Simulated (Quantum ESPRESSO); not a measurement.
# CdS (Greenockite): functionals and potentials for phonons

How much do the vibrations of CdS (Greenockite) move from one level of theory to another?

Method: DFT LDA, scalar-relativistic, plane waves, GBRV ultrasoft pseudopotentials, in Quantum ESPRESSO 7.5.

The database entry behind the starting cell differs from later determinations by our own check (about 0.35 % long), so it need not match the best structure at ambient conditions.

## 1. The structure

It takes space group P6_3mc (No. 186, hexagonal). The conventional cell has a = 4.150 Å, b = 4.150 Å, c = 6.737 Å, α = 90.00°, β = 90.00°, γ = 120.00°. Nearest to Cd lie 4 S at 2.53 to 2.54 Å. S has 4 Cd at 2.53 to 2.54 Å nearest. Farther neighbours and most contacts between anions are not listed.

## 2. A probe with smearing

Before anything dear is run, a loose run with smearing shows whether this is a metal and how far the cell is from rest.

File probe.in:

```
&control
   calculation = 'scf'
   prefix = 'x'
   outdir = './tmp'
   pseudo_dir = './pseudo'
   tprnfor = .true.
   tstress = .true.
   verbosity = 'high'
/
&system
   ibrav = 4
   celldm(1) = 7.84236342
   celldm(3) = 1.62337349
   nat = 4
   ntyp = 2
   ecutwfc = 40.0
   ecutrho = 240.0
   occupations = 'smearing'
   smearing = 'gaussian'
   degauss = 0.01
/
&electrons
   conv_thr = 1.0d-07
   mixing_beta = 0.7
   electron_maxstep = 100
/
ATOMIC_SPECIES
 Cd    112.4140  Cd.upf
 S      32.0600  S.upf
ATOMIC_POSITIONS crystal
 Cd     0.333333333   0.666666667   0.000000000
 Cd     0.666666667   0.333333333   0.500000000
 S      0.333333333   0.666666667   0.375000000
 S      0.666666667   0.333333333   0.875000000
K_POINTS automatic
 6 6 4 0 0 0
```

The run is started by

```sh
OMP_NUM_THREADS=1 mpirun -n 4 pw.x -nk 4 -in probe.in > probe.out
```

Log:

```text
[banners, grids, parts of the stress and lines that vanish by symmetry left out]
Program PWSCF v.7.5
     bravais-lattice index     =            4
     lattice parameter (alat)  =       7.8424  a.u.
[...]
kinetic-energy cutoff     =      40.0000  Ry
     charge density cutoff     =     240.0000  Ry
     scf convergence threshold =      1.0E-07
[...]
Exchange-correlation=  SLA  PZ   NOGX NOGC
                           (   1   1   0   0   0   0   0)
[...]
12 Sym. Ops. (no inversion) found ( 6 have fractional translation)
[...]
(     0          1          0      )
                  (     0          0          1      )
[...]
(  0.0000000  1.0000000  0.0000000 )
                  (  0.0000000  0.0000000  1.0000000 )
[...]
(     0         -1          0      )       (  0.0000000 )
[...]
(     0          0          1      )
[...]
( -0.8660254 -0.5000000  0.0000000 )
                  (  0.0000000  0.0000000  1.0000000 )
[...]
number of k points=    21  Gaussian smearing, width (Ry)=  0.0100
[...]
End of self-consistent calculation
[...]
the Fermi energy is     5.6330 ev
!    total energy              =    -277.39239443 Ry
[...]
convergence has been achieved in   8 iterations
[...]
atom    1 type  1   force =     0.00000000    0.00000000   -0.00239359
     atom    2 type  1   force =     0.00000000    0.00000000   -0.00239359
     atom    3 type  2   force =     0.00000000    0.00000000    0.00239359
     atom    4 type  2   force =     0.00000000    0.00000000    0.00239359
[...]
Total force =     0.004787     Total SCF correction =     0.000053
[...]
total   stress  (Ry/bohr**3)                   (kbar)     P=      -30.39
[...]
XML data file, charge density, pseudopotentials, collected wavefunctions

   JOB DONE.
```

Run time: 9.2 s. Hardware: 4 MPI ranks of Arm Neoverse V1, shared host; 36 s of CPU time.

Read from the output:

| Quantity | Value |
| --- | --- |
| volume per atom | 25.12 Å³ |
| pressure | -3.039 GPa |
| gap on the k-mesh | 0.8780 eV |

A gap of 0.88 eV opens on this mesh, so the crystal is taken as an insulator; the start stands at -3.0 GPa.

## 3. Relaxation

The relaxation runs at a cutoff a fifth above that of the response, since stress converges more slowly with the basis than frequencies do. Forces and stress are brought to rest with tight thresholds.

File relax.in:

```
&control
   calculation = 'vc-relax'
   prefix = 'x'
   outdir = './tmp'
   pseudo_dir = './pseudo'
   tprnfor = .true.
   tstress = .true.
   forc_conv_thr = 2.0d-05
   etot_conv_thr = 1.0d-07
   nstep = 40
/
&system
   ibrav = 4
   celldm(1) = 7.84236342
   celldm(3) = 1.62337349
   nat = 4
   ntyp = 2
   ecutwfc = 48
   ecutrho = 288.0
   occupations = 'fixed'
   nbnd = 20
/
&electrons
   conv_thr = 1.0d-11
   mixing_beta = 0.7
   electron_maxstep = 100
/
&ions
/
&cell
   press_conv_thr = 0.2
/
ATOMIC_SPECIES
 Cd    112.4140  Cd.upf
 S      32.0600  S.upf
ATOMIC_POSITIONS crystal
 Cd     0.333333333   0.666666667   0.000000000
 Cd     0.666666667   0.333333333   0.500000000
 S      0.333333333   0.666666667   0.375000000
 S      0.666666667   0.333333333   0.875000000
K_POINTS automatic
 6 6 4 0 0 0
```

The run is started by

```sh
OMP_NUM_THREADS=1 mpirun -n 4 pw.x -nk 4 -in relax.in > relax.out
```

Log:

```text
[banners, grids, parts of the stress and lines that vanish by symmetry left out]
[banner, memory and clock lines left out]
Program PWSCF v.7.5

[...]
kinetic-energy cutoff     =      48.0000  Ry
     charge density cutoff     =     288.0000  Ry
     scf convergence threshold =      1.0E-11
[...]
energy convergence thresh.=      1.0E-07
     force convergence thresh. =      2.0E-05
     press convergence thresh. =      2.0E-01
     Exchange-correlation=  SLA  PZ   NOGX NOGC
                           (   1   1   0   0   0   0   0)
[...]
12 Sym. Ops. (no inversion) found ( 6 have fractional translation)
[...]
number of k points=    21
[...]
End of self-consistent calculation
[...]
highest occupied, lowest unoccupied level (ev):     5.1866    6.0646
!    total energy              =    -277.39335055 Ry
[...]
convergence has been achieved in  16 iterations
[...]
atom    1 type  1   force =     0.00000000    0.00000000   -0.00240116
     atom    2 type  1   force =     0.00000000    0.00000000   -0.00240116
     atom    3 type  2   force =     0.00000000    0.00000000    0.00240116
     atom    4 type  2   force =    -0.00000000   -0.00000000    0.00240116
     Total force =     0.004802     Total SCF correction =     0.000000
[...]
total   stress  (Ry/bohr**3)                   (kbar)     P=      -29.99
[...]
number of bfgs steps    =   0
[...]
CELL_PARAMETERS (alat=  7.84236342)
[...]
ATOMIC_POSITIONS (crystal)
Cd               0.3333333330        0.6666666670       -0.0001886059
Cd               0.6666666670        0.3333333330        0.4998113941
S                0.3333333330        0.6666666670        0.3751886059
S                0.6666666670        0.3333333330        0.8751886059
[...]
New effective cutoffs (rho, wfc):  290.96   48.52
[...]
End of self-consistent calculation
[...]
highest occupied, lowest unoccupied level (ev):     5.3842    6.2961
!    total energy              =    -277.39519388 Ry
[...]
convergence has been achieved in   7 iterations
[...]
atom    1 type  1   force =    -0.00000000    0.00000000   -0.00174360
     atom    2 type  1   force =     0.00000000    0.00000000   -0.00174360
     atom    3 type  2   force =    -0.00000000    0.00000000    0.00174360
     atom    4 type  2   force =     0.00000000   -0.00000000    0.00174360
     Total force =     0.003487     Total SCF correction =     0.000006
[...]
total   stress  (Ry/bohr**3)                   (kbar)     P=      -21.81
[...]
number of bfgs steps    =   1
[...]
CELL_PARAMETERS (alat=  7.84236342)
[...]
ATOMIC_POSITIONS (crystal)
[...]
New effective cutoffs (rho, wfc):  295.78   49.33
[...]
End of self-consistent calculation
[...]
highest occupied, lowest unoccupied level (ev):     5.6894    6.6513
!    total energy              =    -277.39678852 Ry
[...]
convergence has been achieved in   9 iterations
[...]
atom    1 type  1   force =     0.00000000   -0.00000000   -0.00056087
     atom    2 type  1   force =     0.00000000    0.00000000   -0.00056087
     atom    3 type  2   force =     0.00000000    0.00000000    0.00056087
     atom    4 type  2   force =    -0.00000000    0.00000000    0.00056087
     Total force =     0.001122     Total SCF correction =     0.000010
[...]
!    total energy              =    -277.39702706 Ry
[...]
convergence has been achieved in   6 iterations
[...]
Total force =     0.000172     Total SCF correction =     0.000002
[...]
total   stress  (Ry/bohr**3)                   (kbar)     P=       -0.02
[...]
number of bfgs steps    =   5
[...]
New effective cutoffs (rho, wfc):  298.51   49.78
[...]
highest occupied, lowest unoccupied level (ev):     5.8650    6.8544
!    total energy              =    -277.39702710 Ry
[...]
convergence has been achieved in   7 iterations
[...]
Total force =     0.000117     Total SCF correction =     0.000001
[...]
total   stress  (Ry/bohr**3)                   (kbar)     P=       -0.01
[...]
number of bfgs steps    =   6
[...]
New effective cutoffs (rho, wfc):  298.52   49.79
[...]
highest occupied, lowest unoccupied level (ev):     5.8654    6.8547
!    total energy              =    -277.39702713 Ry
[...]
convergence has been achieved in   7 iterations
[...]
Total force =     0.000044     Total SCF correction =     0.000000
[...]
total   stress  (Ry/bohr**3)                   (kbar)     P=        0.00
[...]
number of bfgs steps    =   7
[...]
CELL_PARAMETERS (alat=  7.84236342)
[...]
ATOMIC_POSITIONS (crystal)
[...]
New effective cutoffs (rho, wfc):  298.54   49.79
[...]
End of self-consistent calculation
[...]
highest occupied, lowest unoccupied level (ev):     5.8657    6.8549
!    total energy              =    -277.39702716 Ry
[...]
convergence has been achieved in   7 iterations
[...]
atom    1 type  1   force =    -0.00000000   -0.00000000   -0.00001228
     atom    2 type  1   force =    -0.00000000    0.00000000   -0.00001228
     atom    3 type  2   force =    -0.00000000   -0.00000000    0.00001228
     atom    4 type  2   force =     0.00000000    0.00000000    0.00001228
     Total force =     0.000025     Total SCF correction =     0.000000
[...]
total   stress  (Ry/bohr**3)                   (kbar)     P=        0.01
[...]
bfgs converged in   9 scf cycles and   8 bfgs steps
[...]
End of BFGS Geometry Optimization
     Final enthalpy           =    -277.3970271639 Ry
     File ./tmp/x.bfgs deleted, as requested
[...]
CELL_PARAMETERS (alat=  7.84236342)
[...]
ATOMIC_POSITIONS (crystal)
[...]
S                0.3333333330        0.6666666670        0.3755526172
S                0.6666666670        0.3333333330        0.8755526172
[...]
Final scf calculation at the relaxed structure.
[...]
kinetic-energy cutoff     =      48.0000  Ry
     charge density cutoff     =     288.0000  Ry
     scf convergence threshold =      1.0E-13
[...]
press convergence thresh. =      2.0E-01
     Exchange-correlation=  SLA  PZ   NOGX NOGC
                           (   1   1   0   0   0   0   0)
[...]
12 Sym. Ops. (no inversion) found ( 6 have fractional translation)
[...]
number of k points=    21
[...]
c_bands:  1 eigenvalues not converged
[...]
c_bands:  1 eigenvalues not converged
[...]
End of self-consistent calculation
[...]
highest occupied, lowest unoccupied level (ev):     5.8657    6.8549
!    total energy              =    -277.39637563 Ry
[...]
convergence has been achieved in  19 iterations
[...]
atom    1 type  1   force =    -0.00000000   -0.00000000   -0.00000974
     atom    2 type  1   force =     0.00000000   -0.00000000   -0.00000974
     atom    3 type  2   force =     0.00000000    0.00000000    0.00000974
     atom    4 type  2   force =    -0.00000000    0.00000000    0.00000974
     Total force =     0.000019     Total SCF correction =     0.000000
[...]
total   stress  (Ry/bohr**3)                   (kbar)     P=        1.58
[...]
XML data file, charge density, pseudopotentials, collected wavefunctions
```

Run time: 2.5 min. Hardware: 4 MPI ranks; 9.8 min of CPU time.

The steps of the relaxation:

```tsv
step	energy less that of the first step (eV)	largest force (eV/Å)	pressure (GPa)	volume (Å³)
1	0.0000	0.0617	-3.00	100.48
2	-0.0251	0.0448	-2.18	98.95
3	-0.0468	0.0144	-0.83	96.70
4	-0.0500	0.0056	0.06	95.36
5	-0.0500	0.0030	0.00	95.45
6	-0.0500	0.0022	0.00	95.45
7	-0.0500	0.0015	0.00	95.45
8	-0.0500	0.0006	0.00	95.45
9	-0.0500	0.0003	0.00	95.45
10	-0.0412	0.0003	0.16	95.45
```

```tsv
conventional cell, symmetrised	before	after	change
a (Å)	4.150	4.075	-1.8 %
b (Å)	4.150	4.075	-1.8 %
c (Å)	6.737	6.638	-1.5 %
volume (Å³/atom)	25.12	23.86	-5.0 %
```

Final coordinates:

```cif
data_structure
_symmetry_space_group_name_H-M 'P 1'
_symmetry_Int_Tables_number 1
_cell_length_a 4.0748
_cell_length_b 4.0748
_cell_length_c 6.6377
_cell_angle_alpha 90.000
_cell_angle_beta 90.000
_cell_angle_gamma 120.000
_cell_volume 95.45
loop_
_atom_site_label
_atom_site_type_symbol
_atom_site_fract_x
_atom_site_fract_y
_atom_site_fract_z
_atom_site_occupancy
Cd1 Cd 0.33333 0.66667 0.99945 1
Cd2 Cd 0.66667 0.33333 0.49945 1
S3 S 0.33333 0.66667 0.37555 1
S4 S 0.66667 0.33333 0.87555 1
```

The last row of the table of steps is pw.x's closing run on a basis chosen anew for the final cell, so its energy can jump.

Numbers from this step:

* volume per atom: 23.86 Å³
* pressure: 0.1577 GPa
* gap on the k-mesh: 0.9892 eV

The volume changes by -5.0 % from the cell with which this run began.

## 4. Relaxing the cell and atoms

A variable-cell run keeps the plane waves of its start, so its end shows a stress on a fresh basis; a second run from that cell removes it.

Edit relax.in of step 3 so:

```diff
@@ -13,4 +13,4 @@
    ibrav = 4
-   celldm(1) = 7.84236342
-   celldm(3) = 1.62337349
+   celldm(1) = 7.70022026
+   celldm(3) = 1.62898306
    nat = 4
@@ -36,6 +36,6 @@
 ATOMIC_POSITIONS crystal
- Cd     0.333333333   0.666666667   0.000000000
- Cd     0.666666667   0.333333333   0.500000000
- S      0.333333333   0.666666667   0.375000000
- S      0.666666667   0.333333333   0.875000000
+ Cd     0.333333333   0.666666667  -0.000552617
+ Cd     0.666666667   0.333333333   0.499447383
+ S      0.333333333   0.666666667   0.375552617
+ S      0.666666667   0.333333333   0.875552617
 K_POINTS automatic
```

Log:

```text
[banners, grids, parts of the stress and lines that vanish by symmetry left out]
[banner, memory and clock lines left out]
Program PWSCF v.7.5

[...]
kinetic-energy cutoff     =      48.0000  Ry
     charge density cutoff     =     288.0000  Ry
     scf convergence threshold =      1.0E-11
[...]
energy convergence thresh.=      1.0E-07
     force convergence thresh. =      2.0E-05
     press convergence thresh. =      2.0E-01
     Exchange-correlation=  SLA  PZ   NOGX NOGC
                           (   1   1   0   0   0   0   0)
[...]
12 Sym. Ops. (no inversion) found ( 6 have fractional translation)
[...]
number of k points=    21
[...]
End of self-consistent calculation
[...]
highest occupied, lowest unoccupied level (ev):     5.8657    6.8549
!    total energy              =    -277.39637563 Ry
[...]
press convergence thresh. =      2.0E-01
     Exchange-correlation=  SLA  PZ   NOGX NOGC
                           (   1   1   0   0   0   0   0)
[...]
12 Sym. Ops. (no inversion) found ( 6 have fractional translation)
[...]
number of k points=    21
[...]
End of self-consistent calculation
[...]
highest occupied, lowest unoccupied level (ev):     5.8333    6.8172
!    total energy              =    -277.39640536 Ry
[...]
convergence has been achieved in  17 iterations
[...]
atom    1 type  1   force =     0.00000000   -0.00000000    0.00000125
     atom    2 type  1   force =     0.00000000    0.00000000    0.00000125
     atom    3 type  2   force =    -0.00000000    0.00000000   -0.00000125
     atom    4 type  2   force =    -0.00000000   -0.00000000   -0.00000125
     Total force =     0.000003     Total SCF correction =     0.000000
[...]
total   stress  (Ry/bohr**3)                   (kbar)     P=       -0.06
[...]
XML data file, charge density, pseudopotentials, collected wavefunctions
```

It took 85 s on 4 MPI ranks.

Little changed from the start: no atom moved by 0.005 Å and no cell edge by 0.1 %.

Read from the output:

```
volume per atom   : 23.92 Å³
pressure          : -0.006667 GPa
gap on the k-mesh : 0.9839 eV
```

The volume changes by +0.2 % from the cell with which this run began.

## 5. Self-consistent run for the response

Perturbation theory inherits every error of the wavefunctions, so the threshold is set near the limit of the arithmetic. With a gap, occupations are fixed, which also allows the response to an electric field.

File scf.in:

```
&control
   calculation = 'scf'
   prefix = 'x'
   outdir = './tmp'
   pseudo_dir = './pseudo'
   tprnfor = .true.
   tstress = .true.
/
&system
   ibrav = 4
   celldm(1) = 7.70625645
   celldm(3) = 1.62905407
   nat = 4
   ntyp = 2
   ecutwfc = 40.0
   ecutrho = 240.0
   occupations = 'fixed'
   nbnd = 20
/
&electrons
   conv_thr = 1.0d-12
   mixing_beta = 0.7
   electron_maxstep = 100
/
ATOMIC_SPECIES
 Cd    112.4140  Cd.upf
 S      32.0600  S.upf
ATOMIC_POSITIONS crystal
 Cd     0.333333333   0.666666667  -0.000554569
 Cd     0.666666667   0.333333333   0.499445431
 S      0.333333333   0.666666667   0.375554569
 S      0.666666667   0.333333333   0.875554569
K_POINTS automatic
 6 6 4 0 0 0
```

The run is started by

```sh
OMP_NUM_THREADS=1 mpirun -n 4 pw.x -nk 4 -in scf.in > scf.out
```

Log:

```text
[banners, grids, parts of the stress and lines that vanish by symmetry left out]
[banner, memory and clock lines left out]
Program PWSCF v.7.5

[...]
kinetic-energy cutoff     =      40.0000  Ry
     charge density cutoff     =     240.0000  Ry
     scf convergence threshold =      1.0E-12
[...]
Exchange-correlation=  SLA  PZ   NOGX NOGC
                           (   1   1   0   0   0   0   0)
[...]
12 Sym. Ops. (no inversion) found ( 6 have fractional translation)
[...]
number of k points=    21
[...]
End of self-consistent calculation
[...]
highest occupied, lowest unoccupied level (ev):     5.8334    6.8172
!    total energy              =    -277.39545032 Ry
[...]
convergence has been achieved in  13 iterations
[...]
atom    1 type  1   force =     0.00000000    0.00000000    0.00000013
     atom    2 type  1   force =     0.00000000    0.00000000    0.00000013
     atom    3 type  2   force =     0.00000000    0.00000000   -0.00000013
     atom    4 type  2   force =    -0.00000000   -0.00000000   -0.00000013
     Total force =     0.000000     Total SCF correction =     0.000000
[...]
total   stress  (Ry/bohr**3)                   (kbar)     P=       -0.21
[...]
XML data file, charge density, pseudopotentials, collected wavefunctions
```

The job ended after 12 s (4 MPI ranks; 50 s of CPU time).

Numbers from this step:

- pressure: -0.02167 GPa
- gap on the k-mesh: 0.9838 eV

The cell stands at -0.022 GPa, close enough for phonons.

(Continued in part 2 of 4.)

[Host names and launcher messages were left out of these logs when they were recorded.]

[Logs are printed without paths, hosts, clocks, repeated set-up lines and the standing remarks that a program may print on its own settings, such as how far it seeks lower states.]

[Hosts, paths, dates, database ids (printed as entryN), source tags and the programs' standing remarks are cut or masked in the printed files.]
